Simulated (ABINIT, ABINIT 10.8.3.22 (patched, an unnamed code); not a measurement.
# SiC (F-43m): G0W0 on several meshes in ABINIT

Aim: the GW shift of SiC (F-43m) against the k mesh.

Calculated with ABINIT 10.8.3.22 (patched build); PBE and many-body steps on it, plane waves.

Report form: the programs' logs are mostly left out.

### 1. The structure

The structure is cubic, space group F-43m (No. 216). Conventional cell: a = 4.358 Å, b = 4.358 Å, c = 4.358 Å, α = 90.00°, β = 90.00°, γ = 90.00°. Nearest to Si lie 4 C at 1.89 Å. Nearest to C lie 4 Si at 1.89 Å. Farther neighbours are not listed.

The cell and positions come from the Crystallography Open Database and are kept as given unless a step says otherwise.

### 2. Empty states on the mesh, 6×6×6 mesh, 71 bands

This step: ABINIT 10.8.3.22 (patched build); DFT, PBE, plane waves, norm-conserving pseudopotentials.

The sums over transitions need many empty states on a uniform mesh; this step solves for them.

run.abi

```
acell 3*1.0 Angstrom
rprim 
  -0.000000000000 2.179000000000 2.179000000000
  2.179000000000 -0.000000000000 2.179000000000
  2.179000000000 2.179000000000 -0.000000000000
ntypat 2
znucl 14 6
natom 2
typat 1 2
xred 
  0.000000000000 0.000000000000 0.000000000000
  0.250000000000 0.250000000000 0.250000000000
pp_dirpath "pseudos"
pseudos "Si.upf, C.upf"
ecut 37
ngkpt 6 6 6
nshiftk 1
shiftk 0 0 0
kptopt 1
chksymbreak 0
iscf -2
irdden 1
istwfk *1
nband 71
nbdbuf 6
tolwfr 1e-09
nstep 60
prtvol 0
indata_prefix "in"
outdata_prefix "out"
tmpdata_prefix "tmp"
```

On the command line:

```bash
$ abinit run.abi > log
```

Run time: 24 s. Hardware: 1 MPI rank of Arm Neoverse V2, shared host; peak memory 0.08 GiB.

This step gave:

```yaml
gap: 1.361 eV
k_of_the_valence_top: 0, 0, 0
k_of_the_conduction_bottom: 0.5, 0.5, 0
least_direct_gap: 4.553 eV
k_points_computed: 16
lowest_point_of_the_top_converged_band_above_the_valence_top: 102.0770 eV
```

On this mesh the gap is 1.361 eV.

The density comes from a self-consistent run that is not shown.

### 3. Screening, 6×6×6 mesh, 29 bands, screening to 141.5 eV

The RPA dielectric matrix is built and inverted for each q.

This step: RPA screening on PBE, plane waves, norm-conserving pseudopotentials.

run.abi, as its differences from that of step 2:

```diff
@@ -20,10 +20,11 @@
 chksymbreak 0
-iscf -2
-irdden 1
 istwfk *1
-nband 71
-nbdbuf 6
-tolwfr 1e-09
-nstep 60
-prtvol 0
+occopt 1
+irdwfk 1
+optdriver 3
+nband 29
+ecuteps 5.2
+inclvkb 2
+awtr 1
+symchi 1
 indata_prefix "in"
```

On the command line:

```bash
$ abinit run.abi > log
```

It took 20 s on 1 MPI rank; peak memory 0.18 GiB.

This step gave:

- ε∞ with local fields, on this mesh, along the program's q direction: 7.086
- the same without local fields: 7.740
- plasma frequency: 23.09 eV
- plane waves in the screening matrix: 65

Local fields lower ε∞ by 8 %.

### 4. 6×6×6

The self-energy is evaluated for the states that the input lists, and the levels follow from it, in one-shot runs by the linearised quasiparticle equation.

This step: G0W0 on PBE, plane waves, norm-conserving pseudopotentials.

run.abi, as its differences from that of step 3:

```diff
@@ -23,8 +23,17 @@
 irdwfk 1
-optdriver 3
+optdriver 4
 nband 29
+gwcalctyp 0
+ecutsigx 37
+symsigma 1
+nkptgw 2
+kptgw 
+  0.0000000000 0.0000000000 0.0000000000
+  0.5000000000 0.5000000000 0.0000000000
+bdgw 
+  2 8
+  3 6
 ecuteps 5.2
-inclvkb 2
-awtr 1
-symchi 1
+irdscr 1
+ppmodel 1
 indata_prefix "in"
```

On the command line:

```bash
$ abinit run.abi > log
```

It took 3.6 s on 1 MPI rank; peak memory 0.18 GiB.

This step gave:

- G0W0 gap on the points computed: 1.902 eV
- starting gap on the mesh: 1.361 eV
- k of the valence top: 0, 0, 0
- k of the conduction bottom: 0.5, 0.5, 0
- Z at the valence top: 0.797
- Z at the conduction bottom: 0.822
- least direct G0W0 gap on the computed points: 5.5 eV

The gap on the mesh goes from 1.36 eV to 1.90 eV, a correction of +0.54 eV.

### 5. Empty states on the mesh, 4×4×4 mesh, 33 bands

This step: DFT, PBE, plane waves, norm-conserving pseudopotentials.

run.abi, as its differences from that of step 4:

```diff
@@ -15,3 +15,3 @@
 ecut 37
-ngkpt 6 6 6
+ngkpt 4 4 4
 nshiftk 1
@@ -20,20 +20,10 @@
 chksymbreak 0
+iscf -2
+irdden 1
 istwfk *1
-occopt 1
-irdwfk 1
-optdriver 4
-nband 29
-gwcalctyp 0
-ecutsigx 37
-symsigma 1
-nkptgw 2
-kptgw 
-  0.0000000000 0.0000000000 0.0000000000
-  0.5000000000 0.5000000000 0.0000000000
-bdgw 
-  2 8
-  3 6
-ecuteps 5.2
-irdscr 1
-ppmodel 1
+nband 33
+nbdbuf 4
+tolwfr 1e-09
+nstep 60
+prtvol 0
 indata_prefix "in"
```

On the command line:

```bash
$ abinit run.abi > log
```

Elapsed: 5.5 s, on 1 MPI rank; peak memory 0.06 GiB.

Numbers from this step:

| Item | Value |
| --- | --- |
| gap | 1.361 eV |
| k of the valence top | 0, 0, 0 |
| k of the conduction bottom | 0.5, 0.5, 0 |
| least direct gap | 4.553 eV |
| k points computed | 8 |
| lowest point of the top converged band, above the valence top | 53.1653 eV |

On this mesh the gap is 1.361 eV.

### 6. Screening, 4×4×4 mesh, 29 bands, screening to 141.5 eV

This step: RPA screening on PBE, plane waves, norm-conserving pseudopotentials.

run.abi, as its differences from that of step 5:

```diff
@@ -20,10 +20,11 @@
 chksymbreak 0
-iscf -2
-irdden 1
 istwfk *1
-nband 33
-nbdbuf 4
-tolwfr 1e-09
-nstep 60
-prtvol 0
+occopt 1
+irdwfk 1
+optdriver 3
+nband 29
+ecuteps 5.2
+inclvkb 2
+awtr 1
+symchi 1
 indata_prefix "in"
```

On the command line:

```bash
$ abinit run.abi > log
```

Wall time 4 s (1 MPI rank); peak memory 0.11 GiB.

Numbers from this step:

```
ε∞ with local fields, on this mesh, along the program's q direction : 8.714
the same without local fields                                       : 9.491
plasma frequency                                                    : 23.09 eV
plane waves in the screening matrix                                 : 65
```

### 7. 4×4×4

This step: G0W0 on PBE, plane waves, norm-conserving pseudopotentials.

run.abi, as its differences from that of step 6:

```diff
@@ -23,8 +23,17 @@
 irdwfk 1
-optdriver 3
+optdriver 4
 nband 29
+gwcalctyp 0
+ecutsigx 37
+symsigma 1
+nkptgw 2
+kptgw 
+  0.0000000000 0.0000000000 0.0000000000
+  0.5000000000 0.5000000000 0.0000000000
+bdgw 
+  2 8
+  3 6
 ecuteps 5.2
-inclvkb 2
-awtr 1
-symchi 1
+irdscr 1
+ppmodel 1
 indata_prefix "in"
```

On the command line:

```bash
$ abinit run.abi > log
```

Elapsed: 2.4 s, on 1 MPI rank; peak memory 0.11 GiB.

Numbers from this step:

* G0W0 gap on the points computed: 1.865 eV
* starting gap on the mesh: 1.361 eV
* k of the valence top: 0, 0, 0
* k of the conduction bottom: 0.5, 0.5, 0
* Z at the valence top: 0.798
* Z at the conduction bottom: 0.822
* least direct G0W0 gap on the computed points: 5.468 eV

Against G0W0 in ABINIT (6×6×6 mesh, 29 bands, screening to 141.5 eV, Godby-Needs plasmon pole), the gap moves by −0.037 eV.

### 8. Empty states on the mesh, 8×8×8 mesh, 33 bands

This step: DFT, PBE, plane waves, norm-conserving pseudopotentials.

run.abi, as its differences from that of step 7:

```diff
@@ -15,3 +15,3 @@
 ecut 37
-ngkpt 4 4 4
+ngkpt 8 8 8
 nshiftk 1
@@ -20,20 +20,10 @@
 chksymbreak 0
+iscf -2
+irdden 1
 istwfk *1
-occopt 1
-irdwfk 1
-optdriver 4
-nband 29
-gwcalctyp 0
-ecutsigx 37
-symsigma 1
-nkptgw 2
-kptgw 
-  0.0000000000 0.0000000000 0.0000000000
-  0.5000000000 0.5000000000 0.0000000000
-bdgw 
-  2 8
-  3 6
-ecuteps 5.2
-irdscr 1
-ppmodel 1
+nband 33
+nbdbuf 4
+tolwfr 1e-09
+nstep 60
+prtvol 0
 indata_prefix "in"
```

On the command line:

```bash
$ abinit run.abi > log
```

The job ended after 17 s (1 MPI rank; peak memory 0.08 GiB).

This step gave:

```yaml
gap: 1.361 eV
k_of_the_valence_top: 0, 0, 0
k_of_the_conduction_bottom: 0.5, 0.5, 0
least_direct_gap: 4.553 eV
k_points_computed: 29
lowest_point_of_the_top_converged_band_above_the_valence_top: 51.9574 eV
```

On this mesh the gap is 1.361 eV.

### 9. Screening, 8×8×8 mesh, 29 bands, screening to 141.5 eV

This step: RPA screening on PBE, plane waves, norm-conserving pseudopotentials.

run.abi, as its differences from that of step 8:

```diff
@@ -20,10 +20,11 @@
 chksymbreak 0
-iscf -2
-irdden 1
 istwfk *1
-nband 33
-nbdbuf 4
-tolwfr 1e-09
-nstep 60
-prtvol 0
+occopt 1
+irdwfk 1
+optdriver 3
+nband 29
+ecuteps 5.2
+inclvkb 2
+awtr 1
+symchi 1
 indata_prefix "in"
```

On the command line:

```bash
$ abinit run.abi > log
```

Wall time 88 s (1 MPI rank); peak memory 0.28 GiB.

This step gave:

* ε∞ with local fields, on this mesh, along the program's q direction: 6.674
* the same without local fields: 7.306
* plasma frequency: 23.09 eV
* plane waves in the screening matrix: 65

### 10. 8×8×8

This step: G0W0 on PBE, plane waves, norm-conserving pseudopotentials.

run.abi, as its differences from that of step 9:

```diff
@@ -23,8 +23,17 @@
 irdwfk 1
-optdriver 3
+optdriver 4
 nband 29
+gwcalctyp 0
+ecutsigx 37
+symsigma 1
+nkptgw 2
+kptgw 
+  0.0000000000 0.0000000000 0.0000000000
+  0.5000000000 0.5000000000 0.0000000000
+bdgw 
+  2 8
+  3 6
 ecuteps 5.2
-inclvkb 2
-awtr 1
-symchi 1
+irdscr 1
+ppmodel 1
 indata_prefix "in"
```

On the command line:

```bash
$ abinit run.abi > log
```

The job ended after 5.6 s (1 MPI rank; peak memory 0.28 GiB).

This step gave:

```yaml
g0w0_gap_on_the_points_computed: 1.906 eV
starting_gap_on_the_mesh: 1.361 eV
k_of_the_valence_top: 0, 0, 0
k_of_the_conduction_bottom: 0.5, 0.5, 0
least_direct_g0w0_gap_on_the_computed_points: 5.505 eV
```

Against G0W0 in ABINIT (6×6×6 mesh, 29 bands, screening to 141.5 eV, Godby-Needs plasmon pole), the gap moves by +0.004 eV.

### 11. Side by side

Times are wall times on 1 MPI rank of Arm Neoverse V2, shared host, good to a factor of about two. A run's time includes the screening step that it read.

```
  run   mesh  bands  screening cutoff (eV)  DFT gap (eV)  gap on the mesh (eV)  direct (eV)  ε∞ used   time
6×6×6  6×6×6     29                  141.5         1.361                 1.902        5.500     7.09   23 s
4×4×4  4×4×4     29                  141.5         1.361                 1.865        5.468     8.71  6.4 s
8×8×8  8×8×8     29                  141.5         1.361                 1.906        5.505     6.67   94 s
```

### 12. What came out

| Quantity | Value |
| --- | --- |
| 6×6×6 | 1.902 eV |
| 4×4×4 | 1.865 eV |
| 8×8×8 | 1.906 eV |
| known limits | not at the basis limit; coarse k mesh |

What this shows: 4×4×4: −0.037 eV against 6×6×6. 8×8×8: +0.004 eV against 6×6×6. Bands and cutoff are finite, so the gap is not at the basis limit. The miss can reach some tenths of an eV and take either sign; the mesh is an error of its own. In the G0W0 runs levels were corrected at 2 k points alone, so a gap called «on the mesh» is the least over those, and an edge elsewhere would be missed.

[Paths, hosts, dates, memory and timing lines, banners, echoed tables and standing remarks are left out of the program output.]

[Logs are printed without paths, hosts, clocks, repeated set-up lines and the standing remarks that a program may print on its own settings, such as how far it seeks lower states.]

[Runs of the session that timed out or met a known fault of the program may be left out.]

[Hosts, paths, dates, database ids (printed as entryN), source tags and the programs' standing remarks are cut or masked in the printed files.]

[G0W0 gaps are taken among the corrected bands and points alone; a level outside them can change the order at an edge.]

[Where the unnamed code stands beside ABINIT at settings called matched, ABINIT's density can come from a denser mesh and the files from another edition; pairs whose starting gaps differed by over 0.03 eV were left out, so agreement reads better than it is.]
